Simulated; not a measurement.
## Charge state +3 of H_P in BP (F-43m)

One charge state (+3) of a hydrogen on a lattice site in BP (F-43m), run in a cell of 54 host atoms with 1 P taken out and 1 H put in.

Calculated with an electronic-structure code; plane-wave PAW DFT, r2SCAN; relaxation and single points of a defect supercell at fixed charge in a uniform background.

### Step 1. Starting point

The cell holds 54 atoms: 27 B, 26 P and 1 H. Its edges and angles: a = 9.623 Å, b = 9.623 Å, c = 9.623 Å, α = 60.0°, β = 60.0°, γ = 60.0°. It derives from BP (space group F-43m). Nearest the centre at fractional (0.250, 0.583, 0.583): H10 at 0.00 Å, B35 at 1.96 Å, B29 at 1.96 Å, B17 at 1.96 Å, B33 at 1.96 Å, P28 at 3.21 Å, P14 at 3.21 Å, P6 at 3.21 Å. The cell carries charge +3.

As a file:

```xyz
54
Lattice="0.0000 6.8046 6.8046 6.8046 0.0000 6.8046 6.8046 6.8046 0.0000" Properties=species:S:1:pos:R:3 pbc="T T T"
B     0.0000    0.0000    0.0000
P     3.4023    3.4023    3.4023
B     2.2682    2.2682    0.0000
P     5.6705    5.6705    3.4023
B     4.5364    4.5364    0.0000
P     7.9386    7.9386    3.4023
B     2.2682    0.0000    2.2682
P     5.6705    3.4023    5.6705
B     4.5364    2.2682    2.2682
H     7.9386    5.6705    5.6705
B     6.8046    4.5364    2.2682
P    10.2068    7.9386    5.6705
B     4.5364    0.0000    4.5364
P     7.9386    3.4023    7.9386
B     6.8046    2.2682    4.5364
P    10.2068    5.6705    7.9386
B     9.0727    4.5364    4.5364
P    12.4750    7.9386    7.9386
B     0.0000    2.2682    2.2682
P     3.4023    5.6705    5.6705
B     2.2682    4.5364    2.2682
P     5.6705    7.9386    5.6705
B     4.5364    6.8046    2.2682
P     7.9386   10.2068    5.6705
B     2.2682    2.2682    4.5364
P     5.6705    5.6705    7.9386
B     4.5364    4.5364    4.5364
P     7.9386    7.9386    7.9386
B     6.8046    6.8046    4.5364
P    10.2068   10.2068    7.9386
B     4.5364    2.2682    6.8046
P     7.9386    5.6705   10.2068
B     6.8046    4.5364    6.8046
P    10.2068    7.9386   10.2068
B     9.0727    6.8046    6.8046
P    12.4750   10.2068   10.2068
B     0.0000    4.5364    4.5364
P     3.4023    7.9386    7.9386
B     2.2682    6.8046    4.5364
P     5.6705   10.2068    7.9386
B     4.5364    9.0727    4.5364
P     7.9386   12.4750    7.9386
B     2.2682    4.5364    6.8046
P     5.6705    7.9386   10.2068
B     4.5364    6.8046    6.8046
P     7.9386   10.2068   10.2068
B     6.8046    9.0727    6.8046
P    10.2068   12.4750   10.2068
B     4.5364    4.5364    9.0727
P     7.9386    7.9386   12.4750
B     6.8046    6.8046    9.0727
P    10.2068   10.2068   12.4750
B     9.0727    9.0727    9.0727
P    12.4750   12.4750   12.4750
```

Known beforehand: the electronic dielectric constant, 9.31, and the static one, 9.42, computed on the host (DFPT, PBEsol, on the r2SCAN cell), and a cell off the functional's own equilibrium shifts the ionic part.

The cell's shortest repeat is 9.6 Å.

The total moment is held at 1 μB.

### Step 2. Relaxing the atoms, r2SCAN

Random displacements of about 0.05 Å break the site symmetry at the start, so that the relaxation can reach a distorted minimum if there is one. Forces are taken on a 2×2×2 shifted mesh. The cell holds 3 electrons fewer than the neutral one, with a uniform background that keeps it neutral on the whole. The electron count is odd, so at least one spin is unpaired; this run locks the moment at 1 μB.

Input file qp3_M1.relax/input.yaml:

```yaml
crystal:
  lattice:
    - [0.0, 2.26818541, 2.26818541]
    - [2.26818541, 0.0, 2.26818541]
    - [2.26818541, 2.26818541, 0.0]
  atoms:
    - { symbol: B, position: [0.0, 0.0, 0.0] }
    - { symbol: P, position: [0.75, 0.75, 0.75] }
  supercell: [3, 3, 3]
  defects: [{ substitution: { at: 9, symbol: H } }]
total_charge: 3
basis:
  ecutwfc: 500
  xc_grid: 2
hamiltonian:
  xc: r2scan
  pseudopotentials: { kind: paw, paw: { folder: soft_1 } }
kpoints:
  mp_grid: { grid: [2, 2, 2], shift: [0.5, 0.5, 0.5] }
magnetization:
  spin_polarized: true
  initial_magnetization: 1
  spin_locking: { lock_magnetization: hard }
scf:
  occupations: { method: fixed }
  max_iter: 80
output:
  forces: true
  charged_corrections: { epsilon: 9.31, static_epsilon: 9.42 }
relax:
  f_tol: 0.02
  max_steps: 80
  random_displacement: { amplitude: 0.05, seed: 3561 }
checkpoint:
  write: "../qp3_M1.relax.run"
  compress: false
  write_wavefunctions: true
  write_every: 100000
```

Command:

```sh
$ dft run input.yaml --threads 4 --pin off --max-ram 7536MiB --backend cpu --events-out ev --progress --plain --runs-dir out
```

Numbers of over 12 decimals in the logs are rounded to 6 here.

Output:

```text
[... repeated set-up lines and file paths are left out, and long positions are rounded to six places ...]
Warning: This run holds its total moment fixed (magnetization.spin_locking.lock_magnetization: hard) and mixes its density by anderson or broyden (scf.mixing.algorithm, typed or taken by auto). [...]
Engine: dft, aarch64-unknown-linux-gnu
Pseudopotentials: kind: paw
Pseudopotential: B, paw, valence charge 3, recommended cutoff 500 eV (meta_gga), soft_1/B.paw
Pseudopotential: P, paw, valence charge 5, recommended cutoff 500 eV (meta_gga), soft_1/P.paw
Pseudopotential: H, paw, valence charge 1, recommended cutoff 500 eV (meta_gga), soft_1/H.paw
Functional definition: r2SCAN
  parameter k0 = 0.174
  parameter k1 = 0.065
  parameter a1 = 4.9479
  exchange = r2scan_x(k0 = k0, k1 = k1, a1 = a1)
  correlation = r2scan_c
Crystal: 54 atoms, lattice volume = 630.129 Å³
Basis set: ecut = 500 eV, 16049 PW (Γ), exchange–correlation on 144×144×144 points (8 copies of the dense FFT grid, shifted against one another)
Bands: 159, of which v1, the nominal top of the filled ones, is band 105 counted from 1 (104 counted from 0)
Symmetry: 1 space group operations
k-points: 4 of 8 (time reversal used)
Non-local potential: B, projectors of the file, l = 0: 2, l = 1: 2, l = 2: 1
Non-local potential: P, projectors of the file, l = 0: 2, l = 1: 2, l = 2: 1
Non-local potential: H, projectors of the file, l = 0: 2, l = 1: 1
PAW form: soft (Blöchl's): semilocal exchange-correlation on the pseudo side does not see the compensation charge
PAW frozen core: B, regenerated for the run's functional (the file was generated under x = pbe(κ = 0.804, μ = 0.219515), c = pbe(β = 0.066725))
PAW frozen core: P, regenerated for the run's functional (the file was generated under x = pbe(κ = 0.804, μ = 0.219515), c = pbe(β = 0.066725))
PAW one-centre angular grid: B, 302 points (default); XC on 223 of its mesh's 2233 points in the sphere
PAW one-centre angular grid: P, 302 points (default); XC on 160 Gauss nodes
PAW one-centre angular grid: H, 302 points (default); XC on 160 Gauss nodes
Starting moments: Σ|m| = 1 μB on 54 of 54 sites
Initial wavefunctions: pseudopotential atomic-orbital guess
Functional: x = r2scan, c = r2scan; τ floored in thin density (d = 2e-4 eV/Å³)
SCF iter   1: F=—  HF=-24036.504187 eV  |F-HF|=—  |Δ(HF+E_count)|=         —  Δρ=4.25e-2 (↑4.25e-2 ↓4.16e-2)  dr2=5.05e1  dr2_τ=1.26e0  dr2_m=4.30e-3  M=1.000 μB ∫|m|=1.001 μB  β_m=1.20  ethr=3.10e-3  ⟨swp⟩=6.0  Hψ=4995  notcnv=0  defer=398
preconditioner: auto → Resta (q_TF=auto, 2.270 Å⁻¹)  ε∞=4.4  [insulator: Δε(μ)=0.030 eV  Ē_g=11.539 eV  n_scr=136 (ndim 8)  ℏωp=21.4 eV  f_vac=0.000  ε∞_Penn≈4.4]
spin=Collinear: Resta preconditioning applied to the charge; magnetization (m = ρ↑ − ρ↓) channel mixes plain (no charge-response kernel on spin).
SCF iter   2: F=—  HF=-24029.561853 eV  |F-HF|=—  |Δ(HF+E_count)|=    6.94e0  Δρ=2.93e-2 (↑2.93e-2 ↓2.91e-2)  dr2=2.25e1  dr2_τ=4.66e-2  dr2_m=2.11e-4  M=1.000 μB ∫|m|=1.062 μB  β_m=1.20  ethr=3.10e-3  ⟨swp⟩=2.0  Hψ=2021  notcnv=0  defer=416  κ⁻¹=1.0e0(r=1)
SCF iter   3: F=—  HF=-24026.417899 eV  |F-HF|=—  |Δ(HF+E_count)|=    3.14e0  Δρ=1.03e-2 (↑1.01e-2 ↓1.03e-2)  dr2=2.50e0  dr2_τ=8.55e-3  dr2_m=3.98e-4  M=1.000 μB ∫|m|=1.110 μB  β_m=1.20  ethr=3.10e-3  ⟨swp⟩=3.0  Hψ=1753  notcnv=0  defer=419  κ⁻¹=5.3e-2(r=2)
SCF iter   4: F=—  HF=-24026.316703 eV  |F-HF|=—  |Δ(HF+E_count)|=   1.01e-1  Δρ=5.29e-3 (↑5.29e-3 ↓5.27e-3)  dr2=7.85e-1  dr2_τ=2.16e-3  dr2_m=3.56e-5  M=1.000 μB ∫|m|=1.087 μB  β_m=1.20  ethr=1.19e-3  ⟨swp⟩=2.0  Hψ=1352  notcnv=0  defer=420  κ⁻¹=9.7e-3(r=3)
SCF iter   5: F=—  HF=-24026.294857 eV  |F-HF|=—  |Δ(HF+E_count)|=   2.18e-2  Δρ=1.27e-3 (↑1.24e-3 ↓1.27e-3)  dr2=5.25e-2  dr2_τ=4.21e-4  dr2_m=9.18e-5  M=1.000 μB ∫|m|=1.077 μB  β_m=1.20  ethr=3.75e-4  ⟨swp⟩=4.0  Hψ=1733  notcnv=0  defer=420  κ⁻¹=1.6e-4(r=4)
SCF iter   6: F=—  HF=-24026.298561 eV  |F-HF|=—  |Δ(HF+E_count)|=   3.70e-3  Δρ=8.26e-4 (↑8.26e-4 ↓7.79e-4)  dr2=1.96e-2  dr2_τ=9.66e-5  dr2_m=3.71e-5  M=1.000 μB ∫|m|=1.089 μB  β_m=1.20  ethr=2.51e-5  ⟨swp⟩=3.1  Hψ=1527  notcnv=0  defer=420  κ⁻¹=1.0e-4(r=5)
SCF iter   7: F=—  HF=-24026.300191 eV  |F-HF|=—  |Δ(HF+E_count)|=   1.63e-3  Δρ=3.83e-4 (↑3.81e-4 ↓3.83e-4)  dr2=1.88e-3  dr2_τ=4.67e-5  dr2_m=1.34e-6  M=1.000 μB ∫|m|=1.085 μB  β_m=1.20  ethr=9.38e-6  ⟨swp⟩=3.5  Hψ=1726  notcnv=0  defer=420  κ⁻¹=2.6e-5(r=6)
SCF iter   8: F=—  HF=-24026.301133 eV  |F-HF|=—  |Δ(HF+E_count)|=   9.42e-4  Δρ=1.31e-4 (↑1.31e-4 ↓1.29e-4)  dr2=2.63e-4  dr2_τ=3.65e-6  dr2_m=6.32e-7  M=1.000 μB ∫|m|=1.084 μB  β_m=1.20  ethr=8.97e-7  ⟨swp⟩=2.6  Hψ=1976  notcnv=0  defer=420  κ⁻¹=5.9e-6(r=7)
SCF iter   9: F=—  HF=-24026.301283 eV  |F-HF|=—  |Δ(HF+E_count)|=   1.50e-4  Δρ=2.90e-5 (↑2.90e-5 ↓2.75e-5)  dr2=1.83e-5  dr2_τ=2.13e-7  dr2_m=2.20e-7  M=1.000 μB ∫|m|=1.084 μB  β_m=1.20  ethr=1.26e-7  ⟨swp⟩=2.6  Hψ=1706  notcnv=0  defer=420  κ⁻¹=3.8e-7(r=8)
SCF iter  10: F=—  HF=-24026.301282 eV  |F-HF|=—  |Δ(HF+E_count)|=   6.40e-7  Δρ=1.27e-5 (↑1.07e-5 ↓1.27e-5)  dr2=2.98e-6  dr2_τ=8.99e-8  dr2_m=7.67e-8  M=1.000 μB ∫|m|=1.084 μB  β_m=1.20  ethr=4.78e-9  ⟨swp⟩=4.0  Hψ=3427  notcnv=0  κ⁻¹=1.7e-7(r=8)
SCF iter  11: F=-24026.301282 eV  HF=-24026.301282 eV  |F-HF|=6.34e-8  |Δ(HF+E_count)|=   6.52e-7  Δρ=4.50e-6 (↑4.50e-6 ↓4.09e-6)  dr2=3.44e-7  dr2_τ=1.62e-8  dr2_m=1.17e-8  M=1.000 μB ∫|m|=1.084 μB  ethr=1.43e-9  ⟨swp⟩=3.2  Hψ=2770  notcnv=0
SCF 1 converged in 11 iterations: F = -24026.301282 eV  dr2 = 3.44e-7
  greatest PAW one-centre occupation: 0.764 electrons in one spin orbital (limit 2), on the P atom at site 39 (counted from 0), in its partial waves of l = 0
relax step   1: F+E_penalty+E_count = -24026.30128152 eV  Δ(F+E_penalty+E_count) = +0.000e0 eV  max|allowed force component| = 2.751e0 eV/Å  Δτ_max = 0.0000 Å  (11 SCF iters, dr2 threshold 1.00e-5 eV, accepted)
[... the SCF cycles and remarks between the steps are left out from here to the last step ...]
relax step   2: F+E_penalty+E_count = -24027.93778687 eV  Δ(F+E_penalty+E_count) = -1.637e0 eV  max|allowed force component| = 1.022e0 eV/Å  Δτ_max = 0.1883 Å  (8 SCF iters, dr2 threshold 1.00e-4 eV, accepted)
relax step   3: F+E_penalty+E_count = -24028.31589199 eV  Δ(F+E_penalty+E_count) = -3.781e-1 eV  max|allowed force component| = 2.526e-1 eV/Å  Δτ_max = 0.1101 Å  (6 SCF iters, dr2 threshold 6.53e-5 eV, accepted)
relax step   4: F+E_penalty+E_count = -24028.43946648 eV  Δ(F+E_penalty+E_count) = -1.236e-1 eV  max|allowed force component| = 4.299e-1 eV/Å  Δτ_max = 0.1950 Å  (9 SCF iters, dr2 threshold 3.99e-6 eV, accepted)
[...]
SCF iter   4: F=—  HF=-24029.217466 eV  |F-HF|=—  |Δ(HF+E_count)|=   2.81e-5  Δρ=2.18e-5 (↑2.18e-5 ↓1.59e-5)  dr2=6.80e-6  dr2_τ=1.85e-8  dr2_m=4.31e-7  M=1.000 μB ∫|m|=1.071 μB  β_m=1.20  ethr=5.02e-8  ⟨swp⟩=2.0  Hψ=1451  notcnv=0  defer=408  κ⁻¹=5.5e-3(r=3)
SCF iter   5: F=—  HF=-24029.217286 eV  |F-HF|=—  |Δ(HF+E_count)|=   1.79e-4  Δρ=9.25e-6 (↑8.31e-6 ↓9.25e-6)  dr2=1.08e-6  dr2_τ=3.89e-9  dr2_m=8.47e-8  M=1.000 μB ∫|m|=1.071 μB  β_m=1.20  ethr=3.25e-9  ⟨swp⟩=2.1  Hψ=1710  notcnv=0  defer=404  κ⁻¹=6.0e-4(r=4)
SCF iter   6: F=—  HF=-24029.217287 eV  |F-HF|=—  |Δ(HF+E_count)|=   7.39e-7  Δρ=3.96e-6 (↑3.54e-6 ↓3.96e-6)  dr2=2.29e-7  dr2_τ=7.46e-10  dr2_m=4.53e-9  M=1.000 μB ∫|m|=1.071 μB  β_m=1.20  ethr=5.18e-10  ⟨swp⟩=2.0  Hψ=1709  notcnv=0  defer=404  κ⁻¹=2.1e-4(r=5)
SCF iter   7: F=—  HF=-24029.217287 eV  |F-HF|=—  |Δ(HF+E_count)|=   1.09e-7  Δρ=1.57e-6 (↑1.57e-6 ↓1.53e-6)  dr2=5.54e-8  dr2_τ=1.83e-10  dr2_m=5.07e-10  M=1.000 μB ∫|m|=1.071 μB  β_m=1.20  ethr=4.78e-11  ⟨swp⟩=4.0  Hψ=3399  notcnv=0  κ⁻¹=5.5e-5(r=6)
SCF iter   8: F=—  HF=-24029.217287 eV  |F-HF|=—  |Δ(HF+E_count)|=   2.13e-8  Δρ=5.91e-7 (↑5.91e-7 ↓5.02e-7)  dr2=5.64e-9  dr2_τ=5.84e-11  dr2_m=2.83e-10  M=1.000 μB ∫|m|=1.071 μB  β_m=1.20  ethr=2.65e-11  ⟨swp⟩=3.8  Hψ=3124  notcnv=0  κ⁻¹=8.5e-6(r=7)
SCF iter   9: F=-24029.217287 eV  HF=-24029.217287 eV  |F-HF|=7.89e-10  |Δ(HF+E_count)|=   3.87e-9  Δρ=2.78e-7 (↑2.71e-7 ↓2.78e-7)  dr2=1.49e-9  dr2_τ=1.06e-11  dr2_m=4.08e-11  M=1.000 μB ∫|m|=1.071 μB  ethr=2.70e-12  ⟨swp⟩=2.6  Hψ=2307  notcnv=0
SCF 14 converged in 9 iterations: F = -24029.217287 eV  dr2 = 1.49e-9
relax step  14: F+E_penalty+E_count = -24029.21728720 eV  Δ(F+E_penalty+E_count) = -5.155e-4 eV  max|allowed force component| = 5.898e-3 eV/Å  Δτ_max = 0.0042 Å  (9 SCF iters, accepted)
NSCF: frozen V_eff on 4 k-points
the band table was solved once a step of the walk had ended and its energy, with any forces and stress, was formed, with the checks that follow a solve (7894 applications of the Hamiltonian). They found nothing against the state; [...]
iter 1 solved again at ethr=1.00e-12 eV; its pass at ethr=3.10e-3 eV (dr2=1.49e-9 eV) is discarded
SCF iter   1: F=—  HF=-24029.217287 eV  |F-HF|=—  |Δ(HF+E_count)|=         —  Δρ=2.78e-7 (↑2.72e-7 ↓2.78e-7)  dr2=1.50e-9  dr2_τ=1.07e-11  dr2_m=4.15e-11  M=1.000 μB ∫|m|=1.071 μB  β_m=1.20  ethr=1.00e-12  ⟨swp⟩=2.8  Hψ=4433  notcnv=0
SCF iter   2: F=-24029.217287 eV  HF=-24029.217287 eV  |F-HF|=4.29e-10  |Δ(HF+E_count)|=  4.98e-10  Δρ=2.01e-7 (↑2.01e-7 ↓1.98e-7)  dr2=8.91e-10  dr2_τ=4.26e-12  dr2_m=2.24e-12  M=1.000 μB ∫|m|=1.071 μB  ethr=1.00e-12  ⟨swp⟩=2.0  Hψ=1597  notcnv=0
SCF 15 converged in 2 iterations: F = -24029.217287 eV  dr2 = 8.91e-10
NSCF: frozen V_eff on 4 k-points
the band table was solved once a step of the walk had ended and its energy, with any forces and stress, was formed, with the checks that follow a solve (4849 applications of the Hamiltonian). They found nothing against the state; [...]
SCF converged after 2 iterations
Stability not checked: this state was not tested for a lower state beside it, because the mixer in use, unlike msr1, does not test its closes by its own steps (another_mixer; see scf.mixing.algorithm and scf.lower_state_search)
Magnetization: 1.0000 μB (105.0000 up, 104.0000 down)
Absolute magnetization: 1.0727 μB (∫|ρ↑−ρ↓|, with the PAW one-centre terms)
Spin contamination: 0.0006 ħ² per cell (⟨S²⟩ above its minimum at these occupations)
Per-site moments (μB) at R_I (Å): [(0.013232, 0.804836), (0.00851066, 0.805582), (0.011904, 0.802718), [... 51 left out ...]
Free energy (F): -24029.217287 eV
Harris-Foulkes:  -24029.217287 eV  (|F-HF|=4.29e-10)
Internal energy: -24029.217287 eV  (E = F + TS)
E sigma→0 (E₀):  -24029.217287 eV
Fermi energy:    8.419096 (↑ 8.423724, ↓ 8.414468) eV
--- Per-component energies (eV) ---
  E_band       = 417.605374
  E_kinetic    = 3138.123631
  E_local      = -1848.013166  (includes V_loc(G=0)·N_el)
  E_nonlocal   = 1016.164835
  E_hartree    = 543.492953
  E_xc         = -2644.066773
  E_vxc        = -2837.090224  (∫ρ·V_xc dr)
  E_paw        = -16864.349700  (= ΣΔE_a)
  E_vpaw       = -267.230309  (= ΣTr[D̂ρ^β])
  E_aug_tail   = -0.000068  (compensation charges beyond the density's cutoff)
  E_vtau       = 128.664582  (kinetic-family band-sum trace: ∫τ·v_τ [+ j·A + Jᵃ·Aᵃ] dr)
  E_ewald      = -7367.709161
  E_core_change = -2.859838  (= ΣΔE_core)
  E_smearing   = -0.000000  (= −TS)
  E_closure    = -0.000000  (closes the sum)
  E_deformation_potential = 47.728576  (in the stress; not in F)
  Σ components = -24029.217287   (vs F -24029.217287, Δ=0.00e0)
--- Forces (eV/Å), atoms counted from 1 ---
  atom   1  B      0.00194423    -0.00139909    -0.00113116
  atom   2  P     -0.00260823     0.00264162    -0.00008018
  [... 5 atoms left out ...]
  atom   8  P     -0.00064476    -0.00017089     0.00177833
  [... 1 atom left out ...]
  atom  10  H      0.00592797    -0.00551457    -0.00193442
  [... 3 atoms left out ...]
  atom  14  P     -0.00152197     0.00107296     0.00065369
  [... 1 atom left out ...]
  atom  16  P     -0.00123869     0.00270680     0.00142761
  atom  17  B     -0.00338412     0.00420026    -0.00032069
  [... 4 atoms left out ...]
  atom  22  P     -0.00098230     0.00002830     0.00063793
  [... 3 atoms left out ...]
  atom  26  P      0.00041194    -0.00010201    -0.00026663
  [... 2 atoms left out ...]
  atom  29  B      0.00184573    -0.00194303     0.00072988
  [... 3 atoms left out ...]
  atom  33  B      0.00065881     0.00322548    -0.00210773
  [... 1 atom left out ...]
  atom  35  B     -0.00153108    -0.00075823    -0.00236764
  [... 19 atoms left out ...]
  max |Σ_I F_I| component: 5.88e-3 eV/Å
--- Charged-cell corrections in eV (Makov–Payne, q = +3.000 e, ε = 9.420) ---
  F (periodic)     = -24029.217287  (uncorrected; the corrections below are reported, never added to it)
  E_corr1          = +2.317447  (monopole, q²α_M/2εL)
  F Makov-Payne    = -24026.899840  (F + E_corr1; no measured alignment; for a localised charge, not one spread in a band: unchecked)
  no potential alignment in this run, which stands beside a crystal: run the host's input off dft write-host-input, and read the two finished runs by dft place-levels (neither reads a slab, a wire or a sheet, whose cell leaves a vacuum)
--- Band table (eV; the first three rows and the last of 8) ---
  k-point 0 ↑: bands = ["-7.1859", "-6.1834", "-5.6006", "-5.5629", [... 151 left out ...] "15.0786", "15.2729", "15.5690", "15.5997"]
  k-point 1 ↑: bands = ["-6.8532", "-6.5113", "-6.1561", "-5.8679", [... 151 left out ...] "15.2644", "15.3303", "15.3981", "15.4932"]
  [... further k-points left out ...]
--- Relaxed structure (14 steps of the walk, 12 accepted, 0 SCFs on fresh bases) ---
  F+E_penalty+E_count = -24029.21728720 eV   max|allowed force component| = 5.898e-3 eV/Å
  atoms:
    - { symbol: B, position: [5.101434175666208e-6, 0.001768, -0.001431] }
    - { symbol: P, position: [0.250928, 0.251474, 0.249264] }
    [... 5 atoms left out ...]
    - { symbol: P, position: [0.248521, 0.582098, 0.250543] }
    [... 1 atom left out ...]
    - { symbol: H, position: [0.281995, 0.492082, 0.613170] }
    [... 3 atoms left out ...]
    - { symbol: P, position: [0.248435, 0.921800, 0.249989] }
    [... 1 atom left out ...]
    - { symbol: P, position: [0.248449, 0.921420, 0.580295] }
    - { symbol: B, position: [-0.044640, 0.682818, 0.680870] }
    [... 4 atoms left out ...]
    - { symbol: P, position: [0.583115, 0.252539, 0.582658] }
    [... 3 atoms left out ...]
    - { symbol: P, position: [0.587371, 0.582369, 0.250289] }
    [... 2 atoms left out ...]
    - { symbol: B, position: [0.334137, 0.333968, 0.665862] }
    [... 3 atoms left out ...]
    - { symbol: B, position: [0.349016, 0.682772, 0.287222] }
    [... 1 atom left out ...]
    - { symbol: B, position: [0.349132, 0.682743, 0.681014] }
    [... 19 atoms left out ...]
```

Wall time 12 min (4 threads of Arm Neoverse V1, shared host); peak memory 3.5 GiB; 47 min of CPU time.

Step by step:

```csv
step,energy less that of the first step (eV),largest force component (eV/Å)
1,0.0000,2.7506
2,-1.6365,1.0224
3,-2.0146,0.2526
4,-2.1382,0.4299
5,-2.2944,0.5511
6,-2.4338,0.4422
7,-2.5110,0.8585
8,-2.7630,0.5893
9,-2.8962,0.2350
10,-2.8997,0.1512
11,-2.9155,0.0324
12,-2.9151,0.0855
13,-2.9136,0.0692
14,-2.9160,0.0059
```

Relaxation steps 12, 13 were tried and not accepted.

The atoms that moved most (Å, from the sites as typed, ahead of the random displacement, the mean shift of all atoms taken out):

| atom | dx | dy | dz | length |
| --- | --- | --- | --- | --- |
| H10 | -0.417 | 0.420 | -0.413 | 0.722 |
| B35 | 0.208 | 0.205 | 0.207 | 0.358 |
| B17 | 0.207 | -0.207 | -0.204 | 0.357 |
| B33 | -0.204 | -0.207 | 0.207 | 0.357 |
| P52 | 0.015 | -0.011 | 0.036 | 0.040 |
| P14 | 0.035 | -0.011 | 0.015 | 0.040 |
| P16 | 0.012 | -0.032 | 0.012 | 0.036 |
| P48 | 0.011 | 0.029 | -0.004 | 0.032 |

The largest force component ends at 0.0059 eV/Å, within the tolerance of 0.02 eV/Å. The energy fell by 2.92 eV, counted from the randomly displaced start.

Neighbours of H10 at the end:

```csv
atom,distance (Å)
B29,1.242
P22,2.635
P4,2.636
P6,2.638
B35,2.649
B33,2.651
B17,2.656
P28,3.292
P26,3.293
P8,3.294
P12,3.295
P46,3.298
P48,3.299
```

Among the atoms that came to bonding distance: B29–H10 1.24 Å (from 1.96).

(Continued in part 2 of 2.)

[Logs are printed without paths, hosts, clocks, repeated set-up lines and the standing remarks that a program may print on its own settings, such as how far it seeks lower states.]

[Hosts, paths, dates, database ids (printed as entryN), source tags and the programs' standing remarks are cut or masked in the printed files.]

[A defect's name tells the site on which it was built; relaxed atoms can leave that site.]

[For some hosts the program warned that the k-mesh of the response run may be too coarse for force constants and the static dielectric constant; such warnings are not shown here.]
